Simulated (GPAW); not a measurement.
## Near-edge structure at the P K edge of LiPF6 (R-3)

Aim: the near-edge shape at the P K edge of LiPF6 (R-3), and what the core hole does to it.

Program: GPAW 26.7.0. Level of theory: X-ray absorption from dipole matrix elements to empty bands, plane-wave PAW LDA. Results are calculated unless marked as measured.

## 1. The structure

It takes space group R-3 (No. 148, trigonal). The conventional cell has a = 4.803 Å, b = 4.803 Å, c = 12.461 Å, α = 90.00°, β = 90.00°, γ = 120.00°. Nearest to P lie 6 F at 1.62 Å. Nearest to F lie 1 P at 1.62 Å and 1 Li at 1.99 Å. Nearest to Li lie 6 F at 1.99 Å. Farther neighbours and most contacts between anions are not listed.

## 2. Ground state of the crystal

The ground state comes first: it tells whether the system has a gap, which decides how the excited electron is treated.

Input file scf.py:

```python
import numpy as np
from ase import Atoms
from ase.parallel import parprint, paropen
from gpaw import GPAW, PW, FermiDirac, Mixer, MixerDif, setup_paths
from gpaw.test import gen
setup_paths.insert(0, '.')
gen('P', name='nch1s', xcname='LDA', corehole=(1, 0, 0), write_xml=True)
from gpaw.mpi import world
world.barrier()

atoms = Atoms('PF6Li',
    cell=[[2.40126302, 1.38636985, 4.15377473],
     [-2.40126302, 1.38636985, 4.15377473],
     [0, -2.7727397, 4.15377473]],
    scaled_positions=[[0, 0, 0],
     [0.32608429, 0.1169386, 0.7813682],
     [0.7813682, 0.32608429, 0.1169386],
     [0.1169386, 0.7813682, 0.32608429],
     [0.2186318, 0.67391571, 0.8830614],
     [0.8830614, 0.2186318, 0.67391571],
     [0.67391571, 0.8830614, 0.2186318],
     [0.5, 0.5, 0.5]],
    pbc=True)
atoms.calc = calc = GPAW(legacy_gpaw=True, mode=PW(500, force_complex_dtype=True), xc='LDA', setups={0: 'nch1s'},
    kpts={'size': (6, 6, 6), 'gamma': True}, occupations=FermiDirac(0.05),
    charge=0, mixer=Mixer(0.1, 5, 50), maxiter=150,
    convergence={'density': 0.0001, 'eigenstates': 1e-6}, txt='scf.txt')
energy = atoms.get_potential_energy() + calc.get_reference_energy()
ef = calc.get_fermi_level()
out = dict(energy=energy, fermi=ef, forces=atoms.get_forces().tolist())
parprint(f'all-electron energy {energy:.4f} eV, Fermi level {ef:.4f} eV')
ev = np.array([[calc.get_eigenvalues(k, s) for k in range(len(calc.get_ibz_k_points()))] for s in range(calc.get_number_of_spins())])
out['homo'], out['lumo'], out['counts'] = ev[ev < ef].max(), ev[ev > ef].min(), sorted(set((ev < ef).sum((0, 2)).tolist()))
out['filled'] = (ev[:, 0] < ef).sum(1).tolist()
import json
with paropen('out.json', 'w') as f:
    json.dump(out, f)
```

Started as:

```
OMP_NUM_THREADS=1 mpirun -n 4 gpaw python scf.py
```

Numbers of over 12 decimals in the logs are rounded to 6 here.

The program printed:

```text
Input parameters:
  convergence: {density: 0.0001,
                eigenstates: 1e-06}
  kpts: {gamma: True,
         size: (6, 6, 6)}
  maxiter: 150
  mixer: {backend: pulay,
          beta: 0.1,
          method: separate,
          nmaxold: 5,
          weight: 50}
  mode: {ecut: 500.0,
         force_complex_dtype: True,
         name: pw}
  occupations: {fixmagmom: False,
                name: fermi-dirac,
                width: 0.05}
  setups: {0: nch1s}

Initialize ...

[... PAW data sets ...]

Reference energy: -25665.967359  # eV

Spin-paired calculation

[... convergence settings ...]
Symmetries present (total): 2
  [... symmetry matrices ...]

216 k-points: 6 x 6 x 6 Monkhorst-Pack grid + [1/12,1/12,1/12]
112 k-points in the irreducible part of the Brillouin zone
       k-points in crystal coordinates                weights
   0:     0.00000000    0.00000000    0.00000000          1/216
   1:     0.00000000    0.00000000    0.16666667          2/216
   2:     0.00000000    0.00000000    0.33333333          2/216
   3:     0.00000000    0.00000000    0.50000000          1/216
   4:     0.00000000    0.16666667   -0.33333333          2/216
   5:     0.00000000    0.16666667   -0.16666667          2/216
   6:     0.00000000    0.16666667    0.00000000          2/216
   7:     0.00000000    0.16666667    0.16666667          2/216
   8:     0.00000000    0.16666667    0.33333333          2/216
   9:     0.00000000    0.16666667    0.50000000          2/216
          ...
 111:     0.50000000    0.50000000    0.50000000          1/216

Wave functions: Plane wave expansion
  Cutoff energy: 500.000 eV
  Number of coefficients (min, max): 2089, 2124
  Pulay-stress correction: 0.000000 eV/Ang^3 (de/decut=0.000000)
  Using FFTW library
  Wavefunction extrapolation:
    Improved wavefunction reuse through dual PAW basis

Occupation numbers: Fermi-Dirac:
  width: 0.0500  # eV

Eigensolver
   Davidson(niter=2)

Densities:
  Coarse grid: 27*27*27 grid
  Fine grid: 54*54*54 grid
  Total Charge: 0.000000

Density mixing:
  Method: separate
  Backend: pulay
  Linear mixing parameter: 0.1
  old densities: 5
  Width of damping distribution: 1.1
  Damping of long wavelength oscillations: 50

[... Hamiltonian set-up ...]
Number of atoms: 8
Number of atomic orbitals: 32
Number of bands in calculation: 32
Number of valence electrons: 48
Bands to converge: occupied

... initialized

Initializing position-dependent things.

Density initialized from atomic densities
Creating initial wave functions:
  32 bands from LCAO basis set

            F
         F      F
            Li
        F      F
            F

            P

Atomic positions and initial magnetic moments

Positions:
   0 P      0.000000    0.000000    0.000000    ( 0.0000,  0.0000,  0.0000)
   1 F      0.502214   -1.552337    5.085845    ( 0.0000,  0.0000,  0.0000)
   2 F      1.093256    1.211098    5.085845    ( 0.0000,  0.0000,  0.0000)
   3 F     -1.595470    0.341239    5.085845    ( 0.0000,  0.0000,  0.0000)
   4 F     -1.093256   -1.211098    7.375479    ( 0.0000,  0.0000,  0.0000)
   5 F      1.595470   -0.341239    7.375479    ( 0.0000,  0.0000,  0.0000)
   6 F     -0.502214    1.552337    7.375479    ( 0.0000,  0.0000,  0.0000)
   7 Li     0.000000    0.000000    6.230662    ( 0.0000,  0.0000,  0.0000)

Unit cell:
           periodic     x           y           z      points  spacing
  1. axis:    yes    2.401263    1.386370    4.153775    27     0.1461
  2. axis:    yes   -2.401263    1.386370    4.153775    27     0.1461
  3. axis:    yes    0.000000   -2.772740    4.153775    27     0.1461

  Lengths:   4.994190   4.994190   4.994190
  Angles:   57.476811  57.476811  57.476811

Effective grid spacing dv^(1/3) = 0.1615

iter:   1   -46.105632
iter:   2   -44.840160   -1.45  -1.10
iter:   3   -43.376514   -0.75  -1.19
iter:   4   -43.482834   -1.92  -1.56
iter:   5   -43.367427   -1.84  -1.85
iter:   6   -43.371173   -3.90  -2.86
iter:   7   -43.367716c  -4.05  -2.61
iter:   8   -43.367299c  -4.42  -2.98
iter:   9   -43.367274c  -5.75  -3.28
iter:  10   -43.367204c  -5.00  -3.42
iter:  11   -43.367206c  -6.21c -4.39c

Converged after 11 iterations.

Dipole moment: (-0.000000, -0.000000, -0.000000) |e|*Ang

Energy contributions relative to reference atoms: (reference = -25665.967359)

Kinetic:        +42.143613
Potential:      -36.898001
External:        +0.000000
XC:             -49.872239
Entropy (-ST):   -0.000000
Local:           +1.259421
SIC:             +0.000000
--------------------------
Free energy:    -43.367206
Extrapolated:   -43.367206

Showing only first 2 kpts
 Kpt  Band  Eigenvalues  Occupancy
  0    22     -1.19682    2.00000
  0    23     -1.19682    2.00000
  0    24      6.88108    0.00000
  0    25     10.64037    0.00000

  1    22     -1.21023    2.00000
  1    23     -1.19517    2.00000
  1    24      7.18747    0.00000
  1    25     10.48822    0.00000

Fermi level: 2.08563

Gap: 8.076 eV
Transition (v -> c):
  (s=0, k=6, n=23, [0.00, 0.17, 0.00]) -> (s=0, k=0, n=24, [0.00, 0.00, 0.00])
Direct/indirect transitions are different
Direct gap: 8.078 eV
Transition at: (s=0, k=0, n=23, [0.00, 0.00, 0.00])

Forces in eV/Ang:
  0 P     0.00000    0.00000    0.00000
  1 F     0.07107    0.13104    0.10106
  2 F    -0.14903   -0.00397    0.10106
  3 F     0.07795   -0.12708    0.10106
  4 F     0.14903    0.00397   -0.10106
  5 F    -0.07795    0.12708   -0.10106
  6 F    -0.07107   -0.13104   -0.10106
  7 Li    0.00000    0.00000    0.00000
Scalar-relativistic atomic LDA calculation for P (Phosphorus, Z=15)
Core hole in 1s state (1s occupation: 2.0)
450 radial gridpoints.
|------------------------------------------------|
|------------------------------------------------|
[... the atom generator's iteration count ...]

Energy contributions:
-------------------------
Kinetic:     +341.479749
XC:           -21.839194
Potential:   -660.402537
-------------------------
Total:       -340.761981

state      eigenvalue         ekin         rmax
-----------------------------------------------
1s^2.0 :   -76.281580   106.327718        0.068
2s^2.0 :    -6.362337    15.621703        0.420
2p^6.0 :    -4.575935    14.804944        0.354
3s^2.0 :    -0.515028     2.181743        1.565
3p^3.0 :    -0.205646     1.462587        1.827
-----------------------------------------------
(units: Bohr and Hartree)

Generating PAW setup
Kinetic energy of the core from tauc = 333.550059
Cutoffs:
rc(s)=1.800
rc(p)=1.800
rc(d)=1.800
rc(vbar)=1.620
rc(comp)=1.800
rc(nct)=1.800

Kinetic energy of the core states: 332.728503
Charge: 0.0
Core electrons: 10.0
Valence electrons: 5.0
Pseudo-core charge: 0.181656
Shape function alpha=3.086
Pseudo-electron charge 5.454854
state    eigenvalue         norm
--------------------------------
3s(2) :    -0.515028     1.126397
*s    :     0.484972
3p(3) :    -0.205646     1.006802
*p    :     0.794354
*d    :     0.000000
--------------------------------

Diagonalizing with gridspacing h=0.050

state   all-electron     PAW
-------------------------------
3s:      -0.515028    -0.515337
3p:      -0.205646    -0.205904
*d:                    0.038554
*f:                    0.072541
-------------------------------
all-electron energy -25709.3346 eV, Fermi level 2.0856 eV
```

The job ended after 27 s (4 MPI ranks of AMD EPYC 9R14 (Zen 4), shared host; peak memory 0.25 GiB).

The mesh shows a gap of 8.08 eV, so the hole is first treated in a charged cell, without the excited electron.

## 3. Spectrum without a core hole, P atom 1

This cheap baseline ignores the attraction of the hole: it shows the absorber's empty states as they are in the ground state. The data set with a hole of occupation 0 only carries the core orbital.

The absorber has 6 F at 1.62 Å (octahedral, site symmetry -3).

Input file xas.py:

```python
import numpy as np
from ase import Atoms
from ase.parallel import parprint, paropen
from gpaw import GPAW, PW, FermiDirac, Mixer, MixerDif, setup_paths
from gpaw.test import gen
setup_paths.insert(0, '.')
gen('P', name='nch1s', xcname='LDA', corehole=(1, 0, 0), write_xml=True)
from gpaw.mpi import world
world.barrier()

atoms = Atoms('PF6Li',
    cell=[[2.40126302, 1.38636985, 4.15377473],
     [-2.40126302, 1.38636985, 4.15377473],
     [0, -2.7727397, 4.15377473]],
    scaled_positions=[[0, 0, 0],
     [0.32608429, 0.1169386, 0.7813682],
     [0.7813682, 0.32608429, 0.1169386],
     [0.1169386, 0.7813682, 0.32608429],
     [0.2186318, 0.67391571, 0.8830614],
     [0.8830614, 0.2186318, 0.67391571],
     [0.67391571, 0.8830614, 0.2186318],
     [0.5, 0.5, 0.5]],
    pbc=True)
atoms.calc = calc = GPAW(legacy_gpaw=True, mode=PW(500, force_complex_dtype=True), xc='LDA', setups={0: 'nch1s'},
    kpts={'size': (6, 6, 6), 'gamma': True}, occupations=FermiDirac(0.02),
    charge=0, mixer=Mixer(0.1, 5, 50), maxiter=150,
    convergence={'density': 0.0001, 'eigenstates': 1e-6}, txt='scf.txt')
energy = atoms.get_potential_energy() + calc.get_reference_energy()
ef = calc.get_fermi_level()
out = dict(energy=energy, fermi=ef, forces=atoms.get_forces().tolist())
parprint(f'all-electron energy {energy:.4f} eV, Fermi level {ef:.4f} eV')
ev = np.array([[calc.get_eigenvalues(k, s) for k in range(len(calc.get_ibz_k_points()))] for s in range(calc.get_number_of_spins())])
out['homo'], out['lumo'], out['counts'] = ev[ev < ef].max(), ev[ev > ef].min(), sorted(set((ev < ef).sum((0, 2)).tolist()))
out['filled'] = (ev[:, 0] < ef).sum(1).tolist()

from ase.units import Ha
from gpaw.xas import dipole_matrix_elements
nb = int(calc.get_number_of_electrons() / 2) + 53
top, nb = nb, nb + 8 + nb // 12
nscf = calc.fixed_density(kpts={'size': (6, 6, 6), 'gamma': True}, nbands=nb,
    convergence={'bands': top, 'eigenstates': 5e-3}, maxiter=60, txt='nscf.txt')
cell = atoms.cell.array
ops = [cell.T @ U.T @ np.linalg.inv(cell.T) for U in nscf.wfs.kd.symmetry.op_scc]
filled = [24]  # bands filled in the ground state, by spin
E = np.arange(-25, 34, 0.1)
fwhm = np.interp(E, [4, 25], [0.9, 3.5])
Y, X, zero, highest = 0, 0, 1e9, 1e9
for spin in range(nscf.get_number_of_spins()):
    wfs = nscf.wfs
    mine = wfs.bd.get_slice()  # this rank's bands
    A = dipole_matrix_elements(wfs.setups[0])
    eps = np.zeros((wfs.kd.nibzkpts, nb))
    d = np.zeros((3, A.shape[1], wfs.kd.nibzkpts, nb), complex)
    for kpt in wfs.kpt_u:
        if kpt.s == spin and 0 in kpt.P_ani:
            eps[kpt.k, mine] = kpt.eps_n * Ha
            d[:, :, kpt.k, mine] = (kpt.weight * wfs.nspins / 2) ** 0.5 * np.inner(A, kpt.P_ani[0])
    world.sum(eps)
    world.sum(d)
    T = np.einsum('amkn,bmkn->abkn', d, d.conj()).real
    T = sum(np.einsum('ai,ijkn,bj->abkn', R, T, R) for R in ops) / len(ops)
    empty = np.ones_like(eps, bool) & (np.arange(nb) >= filled[spin])
    zero, highest = min(zero, eps[empty].min()), min(highest, eps[:, top - 1].min())
    lines = [(eps, T, empty)] if spin == 0 else lines + [(eps, T, empty)]
for eps, T, empty in lines:
    f = np.einsum('aakn->akn', T).reshape(3, -1)
    x = eps.ravel() - zero
    w = np.interp(x, E, fwhm) / 2.35482
    g = np.exp(-0.5 * ((E[:, None] - x) / w) ** 2) / (w * (2 * np.pi) ** 0.5)
    Y = Y + (f * empty.ravel()) @ g.T
    X = X + (f * ~empty.ravel()) @ g.T
out.update(E=E.round(2).tolist(), xas=Y.tolist(), xes=X.tolist(), zero=zero, valid=highest - zero, nk=len(eps), nb=nb)
for i in range(0, len(E), 10):
    parprint(f'{E[i]:7.2f}', *(f'{v:10.3e}' for v in Y[:, i]))
import json
with paropen('out.json', 'w') as f:
    json.dump(out, f)
```

Started as:

```
OMP_NUM_THREADS=1 mpirun -n 4 gpaw python xas.py
```

The program printed:

```text
Input parameters:
  convergence: {density: 0.0001,
                eigenstates: 1e-06}
  kpts: {gamma: True,
         size: (6, 6, 6)}
  maxiter: 150
  mixer: {backend: pulay,
          beta: 0.1,
          method: separate,
          nmaxold: 5,
          weight: 50}
  mode: {ecut: 500.0,
         force_complex_dtype: True,
         name: pw}
  occupations: {fixmagmom: False,
                name: fermi-dirac,
[...]
*p    :     0.794354
*d    :     0.000000
--------------------------------

Diagonalizing with gridspacing h=0.050

state   all-electron     PAW
-------------------------------
3s:      -0.515028    -0.515337
3p:      -0.205646    -0.205904
*d:                    0.038554
*f:                    0.072541
-------------------------------
all-electron energy -25709.3346 eV, Fermi level 2.0856 eV
[...]
32.00  2.976e-06  2.976e-06  2.457e-06
  33.00  2.679e-06  2.679e-06  2.463e-06
[key lines of the parts left out:]
Converged after 11 iterations.
Dipole moment: (-0.000000, -0.000000, -0.000000) |e|*Ang
Free energy:    -43.367206
Fermi level: 2.08563
```

The job ended after 64 s (4 MPI ranks; peak memory 0.46 GiB; 4.2 min of CPU time).

The P K spectrum, P atom 1, no core hole (energy from the lowest empty level; intensity scaled to a mean of 1 over the first 20 eV; polarised curves are means over the symmetry-equivalent atoms):

```tsv
E (eV)	isotropic	ε ⊥ c	ε ∥ c
-2.00	0.00	0.00	0.00
-1.25	0.00	0.00	0.00
-0.50	0.00	0.00	0.00
0.25	0.00	0.00	0.00
1.00	0.01	0.01	0.01
1.75	0.00	0.00	0.01
2.50	0.00	0.00	0.00
3.25	0.22	0.25	0.17
4.00	1.11	1.15	1.05
4.75	3.03	2.97	3.14
5.50	4.25	4.17	4.40
6.25	3.99	4.19	3.60
7.00	3.09	3.36	2.53
7.75	2.57	2.26	3.19
8.50	2.34	2.03	2.94
9.25	1.33	1.35	1.31
10.00	0.49	0.52	0.43
10.75	0.27	0.29	0.22
11.50	0.28	0.32	0.19
12.25	0.33	0.38	0.24
13.00	0.37	0.40	0.30
13.75	0.37	0.39	0.33
14.50	0.37	0.39	0.32
15.25	0.38	0.42	0.31
16.00	0.39	0.44	0.29
16.75	0.34	0.38	0.27
17.50	0.28	0.29	0.27
18.25	0.25	0.23	0.29
19.00	0.26	0.22	0.32
19.75	0.27	0.24	0.35
20.50	0.29	0.26	0.36
21.25	0.31	0.28	0.36
22.00	0.33	0.30	0.37
22.75	0.35	0.32	0.41
23.50	0.38	0.35	0.45
24.25	0.42	0.39	0.49
25.00	0.47	0.45	0.51
25.75	0.51	0.51	0.51
26.50	0.53	0.55	0.49
27.25	0.52	0.54	0.46
28.00	0.48	0.51	0.42
28.75	0.43	0.46	0.38
29.50	0.40	0.43	0.34
30.25	0.38	0.42	0.32
```

Main maxima below 24 eV (height): 5.6 eV (4.26) and 15.7 eV (0.39). A K edge sees empty p states on the absorber.

The same matrix elements for filled bands give the P K emission of P atom 1 (ground-state approximation; energy from the lowest empty level, largest value 1):

```tsv
E (eV)	emission
-24.00	0.00
-23.25	0.00
-22.50	0.00
-21.75	0.00
-21.00	0.00
-20.25	0.00
-19.50	0.00
-18.75	0.00
-18.00	0.00
-17.25	0.00
-16.50	0.00
-15.75	0.00
-15.00	0.00
-14.25	0.23
-13.50	0.99
-12.75	0.18
-12.00	0.01
-11.25	0.01
-10.50	0.00
-9.75	0.01
-9.00	0.02
-8.25	0.01
-7.50	0.00
-6.75	0.00
-6.00	0.00
-5.25	0.00
-4.50	0.00
-3.75	0.00
-3.00	0.00
-2.25	0.00
-1.50	0.00
-0.75	0.00
0.00	0.00
0.75	0.00
1.50	0.00
2.25	0.00
3.00	0.00
```

Emission maxima: -13.6 eV (1.00).

## 4. Cell without a hole, the energy reference

The photon energy needs a difference of total energies, so the cell and mesh of the coming hole run are first run without a hole.

This run holds the same structure in another cell (a 4.994 → 4.803 Å, b 4.994 → 4.803 Å, α 57.5 → 118.7°, β 57.5 → 90.0°, γ 57.5 → 120.0°).

Changes to scf.py since step 2:

```diff
@@ -11,16 +11,16 @@
 atoms = Atoms('PF6Li',
-    cell=[[2.40126302, 1.38636985, 4.15377473],
-     [-2.40126302, 1.38636985, 4.15377473],
-     [0, -2.7727397, 4.15377473]],
+    cell=[[4.80252604, 0, 0],
+     [-2.40126302, -4.15910955, 0],
+     [0, 2.7727397, -4.15377473]],
     scaled_positions=[[0, 0, 0],
-     [0.32608429, 0.1169386, 0.7813682],
-     [0.7813682, 0.32608429, 0.1169386],
-     [0.1169386, 0.7813682, 0.32608429],
-     [0.2186318, 0.67391571, 0.8830614],
-     [0.8830614, 0.2186318, 0.67391571],
-     [0.67391571, 0.8830614, 0.2186318],
-     [0.5, 0.5, 0.5]],
+     [0.8830614, 0.55697711, 0.77560891],
+     [0.67391571, 0.89254751, 0.77560891],
+     [0.2186318, 0.1016932, 0.77560891],
+     [0.32608429, 0.10745249, 0.22439109],
+     [0.7813682, 0.8983068, 0.22439109],
+     [0.1169386, 0.44302289, 0.22439109],
+     [0.5, 0, 0.5]],
     pbc=True)
 atoms.calc = calc = GPAW(legacy_gpaw=True, mode=PW(500, force_complex_dtype=True), xc='LDA', setups={0: 'nch1s'},
-    kpts={'size': (6, 6, 6), 'gamma': True}, occupations=FermiDirac(0.05),
+    kpts={'size': (5, 5, 5), 'gamma': True}, occupations=FermiDirac(0.02),
     charge=0, mixer=Mixer(0.1, 5, 50), maxiter=150,
```

Started as:

```
OMP_NUM_THREADS=1 mpirun -n 4 gpaw python scf.py
```

The program printed:

```text
Input parameters:
  convergence: {density: 0.0001,
                eigenstates: 1e-06}
  kpts: {gamma: True,
         size: (5, 5, 5)}
  maxiter: 150
  mixer: {backend: pulay,
          beta: 0.1,
          method: separate,
          nmaxold: 5,
          weight: 50}
  mode: {ecut: 500.0,
         force_complex_dtype: True,
         name: pw}
  occupations: {fixmagmom: False,
                name: fermi-dirac,
[...]
--------------------------------
3s(2) :    -0.515028     1.126397
*s    :     0.484972
3p(3) :    -0.205646     1.006802
*p    :     0.794354
*d    :     0.000000
--------------------------------

Diagonalizing with gridspacing h=0.050

state   all-electron     PAW
-------------------------------
3s:      -0.515028    -0.515337
3p:      -0.205646    -0.205904
*d:                    0.038554
*f:                    0.072541
-------------------------------
all-electron energy -25709.3344 eV, Fermi level 2.0853 eV
[key lines of the parts left out:]
Converged after 11 iterations.
Dipole moment: (0.000000, -0.000000, 0.000000) |e|*Ang
Free energy:    -43.367088
Fermi level: 2.08530
```

Elapsed: 14 s, on 4 MPI ranks; peak memory 0.23 GiB.

Reference energy: -25709.334 eV with the cores included.

(Part 1 of 2 ends here.)

[Banner, clock and machine lines of the logs are left out without a mark of their own.]

[Logs are printed without paths, hosts, clocks, repeated set-up lines and the standing remarks that a program may print on its own settings, such as how far it seeks lower states.]

[Hosts, paths, dates, database ids (printed as entryN), source tags and the programs' standing remarks are cut or masked in the printed files.]

[Lists of maxima count a maximum above −3 eV only where it reaches 4 % of the highest in the window and stands out from its surroundings by 2 % of it (1.5 % where it reaches 55 %); shoulders and weaker maxima are passed over, and of the rest the first, up to two pre-edge ones and the few strongest are named.]
